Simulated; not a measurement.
## Screening in ZrO2 (P2_1/c)

Wanted: ε∞ of ZrO2 (P2_1/c) from perturbation theory, a sum over states and the RPA step of G0W0, with cost.

Program: an electronic-structure code. Level of theory: linear response on PBE, plane waves, PAW. Results are calculated unless marked as measured.

## 1. Set-up

Symmetry: P2_1/c, No. 14, monoclinic system. Conventional cell: a = 5.146 Å, b = 5.208 Å, c = 5.315 Å, α = 90.00°, β = 99.25°, γ = 90.00°. Nearest to Zr lie 7 O at 2.05 to 2.27 Å. O has 3 Zr at 2.05 to 2.16 Å nearest. O has 4 Zr at 2.15 to 2.27 Å nearest. Farther neighbours and most contacts between anions are not listed.

The cell and positions come from the Crystallography Open Database and are kept as given unless a step says otherwise.

## 2. Response to a homogeneous field

ε∞ sets how strongly the crystal screens. Perturbation theory gives it with local fields and without a sum over empty bands.

This step: dielectric response by perturbation theory, PBE, plane waves, PAW; PAW set soft_1.

input.yaml

```yaml
crystal:
  lattice:
    - [5.1462, 0.0, 0.0]
    - [0.0, 5.2082, 0.0]
    - [-0.8543355407, 0.0, 5.2463940982]
  atoms:
    - { symbol: Zr, position: [0.2754, 0.0395, 0.2083] }
    - { symbol: Zr, position: [0.7246, 0.5395, 0.2917] }
    - { symbol: Zr, position: [0.7246, 0.9605, 0.7917] }
    - { symbol: Zr, position: [0.2754, 0.4605, 0.7083] }
    - { symbol: O, position: [0.07, 0.3317, 0.3447] }
    - { symbol: O, position: [0.93, 0.8317, 0.1553] }
    - { symbol: O, position: [0.93, 0.6683, 0.6553] }
    - { symbol: O, position: [0.07, 0.1683, 0.8447] }
    - { symbol: O, position: [0.4496, 0.7569, 0.4792] }
    - { symbol: O, position: [0.5504, 0.2569, 0.0208] }
    - { symbol: O, position: [0.5504, 0.2431, 0.5208] }
    - { symbol: O, position: [0.4496, 0.7431, 0.9792] }
kpoints:
  mp_grid: { grid: [4, 4, 4] }
hamiltonian:
  xc: pbe
  pseudopotentials: { kind: paw, paw: { folder: soft_1 } }
scf:
  occupations: { method: fixed }
dielectric: {}
```

The run is started by

```
> dft run input.yaml --threads 3 --pin off --max-ram 92160MiB --backend cuda --events-out ev --progress --plain --runs-dir out --devices 1 --max-vram 13GiB
```

Numbers of over 12 decimals in the logs are rounded to 6 here.

Log:

```text
GPUs: using 1 of 1 available (devices: 1).
Engine: dft, x86_64-unknown-linux-gnu
Pseudopotentials: kind: paw
Pseudopotential: Zr, paw, valence charge 12, recommended cutoff 420 eV (normal), soft_1/Zr.paw
Pseudopotential: O, paw, valence charge 6, recommended cutoff 420 eV (normal), soft_1/O.paw
Functional definition: PBE
  parameter kappa = 0.804
  parameter beta = 0.066725
  exchange = pbe_x(kappa = kappa, mu = beta*pi^2/3)
  correlation = pbe_c(beta = beta)
device memory: the entry about to start is reckoned to put 2.7 GiB on a device that reports 42.9 GiB free (of which the cap on the GPU budget leaves the run 13.0 GiB)
GPU FFT provider: cuFFT
GPU libraries: cuBLAS 13.8.2, cuFFT 12.4.0, cuSOLVER 12.3.4
Crystal: 12 atoms, lattice volume = 140.616 Å³
Basis set: ecut = 420 eV, 2751 PW (Γ), exchange–correlation on 72×72×72 points (8 copies of the dense FFT grid, shifted against one another)
Bands: 60, of which v1, the nominal top of the filled ones, is band 48 counted from 1 (47 counted from 0)
Symmetry: 4 space group operations
k-points: 36 of 64 (irreducible under 1 space group operation, time reversal used)
Non-local potential: Zr, projectors of the file, l = 0: 3, l = 1: 2, l = 2: 2, l = 3: 1
Non-local potential: O, projectors of the file, l = 0: 2, l = 1: 2, l = 2: 1
PAW form: soft (Blöchl's): semilocal exchange-correlation on the pseudo side does not see the compensation charge
PAW one-centre angular grid: Zr, 590 points (default); XC on 64 Gauss nodes
PAW one-centre angular grid: O, 110 points (default); XC on 64 Gauss nodes
Initial density: superposition of atomic densities (chi_scale 0.1, normalization cell, long waves kept (reshape's long-wave potential 0.02 eV rms))
Initial wavefunctions: pseudopotential atomic-orbital guess
GPU buffer pool allocated for 46656 grid points (all kernels)
GPU transforms: local potential and band sums: pruned to the plane-wave sphere, on 36×36×36
Functional: x = pbe(κ = 0.804, μ = 0.219515), c = pbe(β = 0.066725)
SCF iter   1: F=—  HF=-21296.696190 eV  |F-HF|=—  |Δ(HF+E_count)|=         —  Δρ=5.71e-2  dr2=4.53e0  ethr=3.10e-3  ⟨swp⟩=3.6  Hψ=7187  notcnv=0  defer=285
preconditioner: auto → Resta (q_TF=auto, 2.560 Å⁻¹)  ε∞=4.0  [insulator: Δε(μ)=3.741 eV  Ē_g=16.858 eV  n_scr=34 (ndim 8)  ℏωp=29.4 eV  f_vac=0.000  ε∞_Penn≈4.0]
SCF iter   2: F=—  HF=-21296.262046 eV  |F-HF|=—  |Δ(HF+E_count)|=   4.34e-1  Δρ=3.30e-2  dr2=1.25e0  ethr=3.10e-3  ⟨swp⟩=2.1  Hψ=3361  notcnv=0  defer=333
SCF iter   3: F=—  HF=-21296.242332 eV  |F-HF|=—  |Δ(HF+E_count)|=   1.97e-2  Δρ=1.57e-2  dr2=4.27e-1  ethr=1.30e-3  ⟨swp⟩=2.0  Hψ=2908  notcnv=0  defer=338
SCF iter   4: F=—  HF=-21296.197171 eV  |F-HF|=—  |Δ(HF+E_count)|=   4.52e-2  Δρ=3.51e-3  dr2=1.52e-2  ethr=4.44e-4  ⟨swp⟩=2.0  Hψ=3421  notcnv=0  defer=359
SCF iter   5: F=—  HF=-21296.211417 eV  |F-HF|=—  |Δ(HF+E_count)|=   1.42e-2  Δρ=2.42e-3  dr2=6.81e-3  ethr=1.59e-5  ⟨swp⟩=2.9  Hψ=3302  notcnv=0  defer=360
SCF iter   6: F=—  HF=-21296.210850 eV  |F-HF|=—  |Δ(HF+E_count)|=   5.68e-4  Δρ=5.43e-4  dr2=3.77e-4  ethr=7.09e-6  ⟨swp⟩=2.0  Hψ=3193  notcnv=0  defer=360
SCF iter   7: F=—  HF=-21296.211230 eV  |F-HF|=—  |Δ(HF+E_count)|=   3.81e-4  Δρ=1.15e-4  dr2=1.68e-5  ethr=3.92e-7  ⟨swp⟩=2.2  Hψ=3208  notcnv=0  defer=359
SCF iter   8: F=—  HF=-21296.211588 eV  |F-HF|=—  |Δ(HF+E_count)|=   3.58e-4  Δρ=2.21e-5  dr2=6.88e-7  ethr=1.75e-8  ⟨swp⟩=2.1  Hψ=3187  notcnv=0  defer=213
SCF iter   9: F=—  HF=-21296.211589 eV  |F-HF|=—  |Δ(HF+E_count)|=   1.24e-6  Δρ=4.66e-6  dr2=2.72e-8  ethr=7.17e-10  ⟨swp⟩=2.2  Hψ=3469  notcnv=0  defer=214
SCF iter  10: F=—  HF=-21296.211589 eV  |F-HF|=—  |Δ(HF+E_count)|=   2.23e-8  Δρ=1.06e-6  dr2=1.37e-9  ethr=2.83e-11  ⟨swp⟩=2.1  Hψ=3463  notcnv=0  defer=214
SCF iter  11: F=-21296.211589 eV  HF=-21296.211589 eV  |F-HF|=8.73e-11  |Δ(HF+E_count)|=   1.92e-9  Δρ=2.27e-7  dr2=7.73e-11  ethr=1.00e-12  ⟨swp⟩=10.8  Hψ=9308  notcnv=0
SCF 1 converged in 11 iterations: F = -21296.211589 eV  dr2 = 7.73e-11
  greatest PAW one-centre occupation: 0.997 electrons in one spin orbital (limit 2), on the Zr atom at site 3 (counted from 0), in its partial waves of l = 0
the response reads at least the filled bands of the reference SCF and the lowest empty band at each k-point, and that SCF's band table does not vouch for those bands. The notice of the band table in this run's record says why
device memory: the entry about to start is reckoned to put 0.7 GiB on a device that reports 42.7 GiB free (of which the cap on the GPU budget leaves the run 12.9 GiB)
NSCF: frozen V_eff on 1 k-points
device memory: the entry about to start is reckoned to put 0.7 GiB on a device that reports 42.7 GiB free (of which the cap on the GPU budget leaves the run 12.9 GiB)
NSCF: frozen V_eff on 1 k-points
device memory: the entry about to start is reckoned to put 0.1 GiB (of the 0.2 GiB reckoned in all, the device holds 0.1 GiB already) on a device that reports 42.7 GiB free (of which the cap on the GPU budget leaves the run 12.9 GiB)
device memory: the entry about to start is reckoned to put 2.2 GiB (of the 2.4 GiB reckoned in all, the device holds 0.1 GiB already) on a device that reports 43.3 GiB free (of which the cap on the GPU budget leaves the run 12.9 GiB)
DFPT response loops at Γ: preconditioner auto → Resta (q_TF=auto, 2.560 Å⁻¹)  ε∞=4.0 (no band partly filled); β = 1.00, the filter's whole step (`scf.mixing.beta` (0.50) is not read by the response loops at its default; to damp them type it under 1.00, their step now; it binds the ground state too); Broyden in place of MSR1
── the response to a field inside a basis, on 4×4×4 k-points: an SCF that follows is theirs, and a resumed run solves both again ──
device memory: the entry about to start is reckoned to put 0.4 GiB on a device that reports 47.0 GiB free (of which the cap on the GPU budget leaves the run 12.9 GiB)
GPU FFT provider: cuFFT
GPU libraries: cuBLAS 13.8.2, cuFFT 12.4.0, cuSOLVER 12.3.4
Bands: 49, of which v1, the nominal top of the filled ones, is band 48 counted from 1 (47 counted from 0)
k-points: 16 of 64
Initial density: handed on by an earlier stage of this run
Initial wavefunctions: pseudopotential atomic-orbital guess (no wavefunctions were taken with the density)
GPU buffer pool allocated for 46656 grid points (all kernels)
GPU transforms: band sums: pruned to the plane-wave sphere, on 36×36×36
Eigensolver: Dense (16 Hₖ)
SCF iter   1: F=—  HF=-21296.054563 eV  |F-HF|=—  |Δ(HF+E_count)|=         —  Δρ=6.11e-4  dr2=1.26e-4  ethr=1.00e-1
preconditioner: auto → Resta (q_TF=auto, 2.560 Å⁻¹)  ε∞=4.6  [insulator: Δε(μ)=3.897 eV  Ē_g=15.385 eV  n_scr=34 (ndim 8)  ℏωp=29.4 eV  f_vac=0.027  ε∞_Penn≈4.6]
SCF iter   2: F=—  HF=-21296.054638 eV  |F-HF|=—  |Δ(HF+E_count)|=   7.54e-5  Δρ=3.06e-4  dr2=4.30e-5  ethr=1.31e-7
SCF iter   3: F=—  HF=-21296.054671 eV  |F-HF|=—  |Δ(HF+E_count)|=   3.28e-5  Δρ=1.26e-4  dr2=8.51e-6  ethr=4.48e-8
SCF iter   4: F=—  HF=-21296.054673 eV  |F-HF|=—  |Δ(HF+E_count)|=   1.70e-6  Δρ=1.50e-5  dr2=2.03e-7  ethr=8.86e-9
SCF iter   5: F=-21296.054673 eV  HF=-21296.054673 eV  |F-HF|=1.76e-8  |Δ(HF+E_count)|=   2.14e-7  Δρ=5.85e-6  dr2=3.92e-8  ethr=2.11e-10
SCF 1 converged in 5 iterations: F = -21296.054673 eV  dr2 = 3.92e-8
device memory: the entry about to start is reckoned to put 0.1 GiB (of the 0.1 GiB reckoned in all, the device holds 0.1 GiB already) on a device that reports 46.9 GiB free (of which the cap on the GPU budget leaves the run 12.8 GiB)
device memory: the entry about to start is reckoned to put 2.1 GiB on a device that reports 46.8 GiB free (of which the cap on the GPU budget leaves the run 12.7 GiB)
DFPT response loops at Γ: preconditioner auto → Resta (q_TF=auto, 2.560 Å⁻¹)  ε∞=3.9 (no band partly filled); β = 1.00, the filter's whole step (`scf.mixing.beta` (0.50) is not read by the response loops at its default; to damp them type it under 1.00, their step now; it binds the ground state too); Broyden in place of MSR1
SCF converged after 11 iterations
Free energy (F): -21296.211589 eV
Harris-Foulkes:  -21296.211589 eV  (|F-HF|=8.73e-11)
Internal energy: -21296.211589 eV  (E = F + TS)
E sigma→0 (E₀):  -21296.211589 eV
Fermi energy:    10.461737 eV
--- Per-component energies (eV) ---
  E_band       = -365.597682
  E_kinetic    = 2625.156060
  E_local      = -4966.005640  (includes V_loc(G=0)·N_el)
  E_nonlocal   = 705.912175
  E_hartree    = 1732.317817
  E_xc         = -1200.602567
  E_vxc        = -1473.833880  (∫ρ·V_xc dr)
  E_paw        = -13155.151545  (= ΣΔE_a)
  E_vpaw       = -721.468273  (= ΣTr[D̂ρ^β])
  E_aug_tail   = 0.006132  (compensation charges beyond the density's cutoff)
  E_ewald      = -7037.844022
  E_smearing   = -0.000000  (= −TS)
  E_closure    = 0.000000  (closes the sum)
  Σ components = -21296.211589   (vs F -21296.211589, Δ=0.00e0)
--- Band table (eV; the first three rows and the last of 36) ---
  k-point 0: bands = [... 44 lower, 9.8780, 9.9885, 10.2781, 10.4617, 14.5275, 14.8675, 15.1671, 15.4393, ... 8 higher]
  k-point 1: bands = [... 44 lower, 9.8416, 9.9320, 10.1104, 10.2336, 14.6009, 14.8897, 14.9372, 15.3152, ... 8 higher]
  k-point 2: bands = [... 44 lower, 9.7559, 9.7559, 10.0186, 10.0186, 14.7688, 14.7688, 15.0243, 15.0243, ... 8 higher]
  k-point 35: bands = [... 44 lower, 9.4772, 9.4772, 9.7869, 9.7869, 14.6255, 14.6255, 15.1447, 15.1447, ... 8 higher]
--- Dielectric response (ions clamped): 3 representative field directions + reference, inside a basis on a mesh of 64 k-points (Σ response iterations 15) ---
  ε∞ (high-frequency dielectric tensor):
        5.343624     0.000000     0.158867
        0.000000     5.394439     0.000000
        0.158867     0.000000     4.995853
  Born effective charges Z* (e; rows j = field, columns β = displacement):
    site 0:
         5.56248   -0.42672    0.21131
        -0.18144    5.57017    0.17719
         0.21077    0.38816    4.93664
    site 1:
         5.56248    0.42672    0.21131
         0.18144    5.57017   -0.17719
         0.21077   -0.38816    4.93664
    site 2:
         5.56248   -0.42672    0.21131
        -0.18144    5.57017    0.17719
         0.21077    0.38816    4.93664
    site 3:
         5.56248    0.42672    0.21131
         0.18144    5.57017   -0.17719
         0.21077   -0.38816    4.93664
    site 4:
        -3.07170    1.18592   -0.21410
         1.44277   -2.75138   -0.70451
        -0.18748   -0.74238   -2.31578
    site 5:
        -3.07170   -1.18592   -0.21410
        -1.44277   -2.75138    0.70451
        -0.18748    0.74238   -2.31578
    site 6:
        -3.07170    1.18592   -0.21410
         1.44277   -2.75138   -0.70451
        -0.18748   -0.74238   -2.31578
    site 7:
        -3.07170   -1.18592   -0.21410
        -1.44277   -2.75138    0.70451
        -0.18748    0.74238   -2.31578
    site 8:
        -2.49078    0.16546    0.00280
         0.21484   -2.81879    0.41692
        -0.02329    0.45348   -2.62086
    site 9:
        -2.49078   -0.16546    0.00280
        -0.21484   -2.81879   -0.41692
        -0.02329   -0.45348   -2.62086
    site 10:
        -2.49078    0.16546    0.00280
         0.21484   -2.81879    0.41692
        -0.02329    0.45348   -2.62086
    site 11:
        -2.49078   -0.16546    0.00280
        -0.21484   -2.81879   -0.41692
        -0.02329   -0.45348   -2.62086
  Z* charge neutrality: 9.198e-3 e pre-enforcement
  solved inside a basis spanned on kpoints, on 4×4×4 k-points, its susceptibility summed on 8×6×6: ε∞ is read to err by 2.1e-2, Z* by 2.2e-2 e (field_mesh: kpoints solves on kpoints); Z* is corrected for what the basis lacks
```

Wall time 43 s (1 × NVIDIA H100 80GB HBM3 (shared by 6 runs) with 3 threads of AMD EPYC 7R13 (Zen 3), shared host); peak memory 2.4 GiB.

Numbers from this step:

| Quantity | Value |
| --- | --- |
| stated error of ε∞ | 0.021 |

One over ε∞ averages 0.19, somewhat under the quarter of exact exchange in PBE0.

High-frequency dielectric tensor:

```
5.34 0.00 0.16
0.00 5.39 0.00
0.16 0.00 5.00
```

Born effective charge (e), principal values of the symmetric part by kind of site:

| atom | atoms with these values | low | middle | high | mean |
| --- | --- | --- | --- | --- | --- |
| Zr1 | 4 | 4.71 | 5.48 | 5.87 | 5.36 |
| O5 | 4 | -4.30 | -2.67 | -1.18 | -2.71 |
| O9 | 4 | -3.20 | -2.51 | -2.22 | -2.64 |

In full for O9:

```
-2.49  0.17  0.00
 0.21 -2.82  0.42
-0.02  0.45 -2.62
```

## 3. Independent-particle spectrum

The independent-particle spectrum shows where the oscillator strength lies, before excitons and local fields.

This step: independent-particle optics on PBE, plane waves, PAW; PAW set soft_1.

Edit input.yaml of step 2 so:

```diff
@@ -25,2 +25,4 @@
   occupations: { method: fixed }
-dielectric: {}
+  n_extra_bands: 96
+output:
+  optics: { e_range: [0, 25], de: 0.1, sigma: 0.2 }
```

Log:

```text
[...]
GPUs: using 1 of 1 available (devices: 1).
[...]
GPU FFT provider: cuFFT
GPU libraries: cuBLAS 13.8.2, cuFFT 12.4.0, cuSOLVER 12.3.4
Crystal: 12 atoms, lattice volume = 140.616 Å³
Basis set: ecut = 420 eV, 2751 PW (Γ)
Bands: 144, of which v1, the nominal top of the filled ones, is band 48 counted from 1 (47 counted from 0)
Symmetry: 4 space group operations
[...]
k-points: 30 of 64
[...]
GPU buffer pool allocated for 46656 grid points (all kernels)
[...]
SCF iter   1: F=—  HF=-21296.697675 eV  |F-HF|=—  |Δ(HF+E_count)|=         —  Δρ=5.70e-2  dr2=4.52e0  ethr=3.10e-3  ⟨swp⟩=4.0  Hψ=14537  notcnv=0  defer=2707
[...]
SCF iter  12: F=-21296.211661 eV  HF=-21296.211661 eV  |F-HF|=3.64e-12  |Δ(HF+E_count)|=  3.64e-12  Δρ=6.56e-8  dr2=4.49e-12  ethr=1.00e-12  ⟨swp⟩=12.3  Hψ=30021  notcnv=0
SCF 1 converged in 12 iterations: F = -21296.211661 eV  dr2 = 4.49e-12
[...]
Optics k sum: 0 of 30 k-points
Optics k sum: 2 of 30 k-points
[...]
Optics k sum: 30 of 30 k-points
[...]
SCF converged after 12 iterations
Free energy (F): -21296.211661 eV
[...]
Internal energy: -21296.211661 eV  (E = F + TS)
E sigma→0 (E₀):  -21296.211661 eV
Fermi energy:    10.461743 eV
[...]
--- Band table (eV; the first three rows and the last of 30) ---
  k-point 0: bands = [... 44 lower, 9.8780, 9.9885, 10.2781, 10.4617, 14.5276, 14.8675, 15.1671, 15.4393, ... 92 higher]
  k-point 1: bands = [... 44 lower, 9.8416, 9.9320, 10.1104, 10.2336, 14.6009, 14.8898, 14.9372, 15.3152, ... 92 higher]
  k-point 2: bands = [... 44 lower, 9.7559, 9.7559, 10.0186, 10.0186, 14.7688, 14.7688, 15.0243, 15.0243, ... 92 higher]
  k-point 29: bands = [... 44 lower, 9.4772, 9.4772, 9.7869, 9.7869, 14.6255, 14.6255, 15.1447, 15.1447, ... 92 higher]
```

Run time: 55 s. Hardware: 1 × NVIDIA H100 80GB HBM3 (shared by 6 runs) with 3 threads; peak memory 2.6 GiB; 68 s of CPU time.

Numbers from this step:

```
ε∞ without local fields (xx, yy, zz)                                   : 5.520, 5.526, 5.135
electrons in the f-sum (xx, yy, zz)                                    : 70.69, 70.58, 70.30
bands in the explicit sum (the static value is completed to all bands) : 144
```

The sum gives ε∞ = 5.52, 5.53 and 5.13 without local fields.

The ε₂ has structure finer than the step of the table below, so its rows give means over 1 eV, whole bins alone (the curve runs from 0 to 25 eV). Peaks (eV: height): xx 6.5: 8.06, 8.8: 8.30; yy 8.7: 8.53; zz 8.8: 10.8.

Independent particles, no local fields, Gaussian width 0.2 eV. ε₂ against photon energy; means over each step:

| photon energy (eV) | xx | yy | zz |
| --- | --- | --- | --- |
| 2 | 0 | 0 | 0 |
| 3 | 0 | 0.00128 | 0 |
| 4 | 0.262 | 0.760 | 0.121 |
| 5 | 4.64 | 4.55 | 2.86 |
| 6 | 6.66 | 5.83 | 4.89 |
| 7 | 6.84 | 6.56 | 5.31 |
| 8 | 7.03 | 7.87 | 8.16 |
| 9 | 7.79 | 7.88 | 9.43 |
| 10 | 5.66 | 4.89 | 5.77 |
| 11 | 2.92 | 2.89 | 2.82 |
| 12 | 1.58 | 1.95 | 1.41 |
| 13 | 1.16 | 1.31 | 0.839 |
| 14 | 1.10 | 0.952 | 0.780 |
| 15 | 0.899 | 0.992 | 0.823 |
| 16 | 0.872 | 1.02 | 0.865 |
| 17 | 1.02 | 1.14 | 1.06 |
| 18 | 1.22 | 1.18 | 1.41 |
| 19 | 1.43 | 1.22 | 1.31 |
| 20 | 1.54 | 1.50 | 1.69 |
| 21 | 1.53 | 1.61 | 1.87 |
| 22 | 1.40 | 1.51 | 1.59 |
| 23 | 1.13 | 1.17 | 1.15 |
| 24 | 0.956 | 0.962 | 0.957 |

(Continued in part 2 of 2.)

[Paths, hosts, dates, memory and timing lines, banners, echoed tables and standing remarks are left out of the program output.]

[Logs are printed without paths, hosts, clocks, repeated set-up lines and the standing remarks that a program may print on its own settings, such as how far it seeks lower states.]

[Runs of the session that timed out or met a known fault of the program may be left out.]

[Cells called generated may have been cut or substituted from an entry of the Crystallography Open Database or the Materials Project.]

[Hosts, paths, dates, database ids (printed as entryN), source tags and the programs' standing remarks are cut or masked in the printed files.]
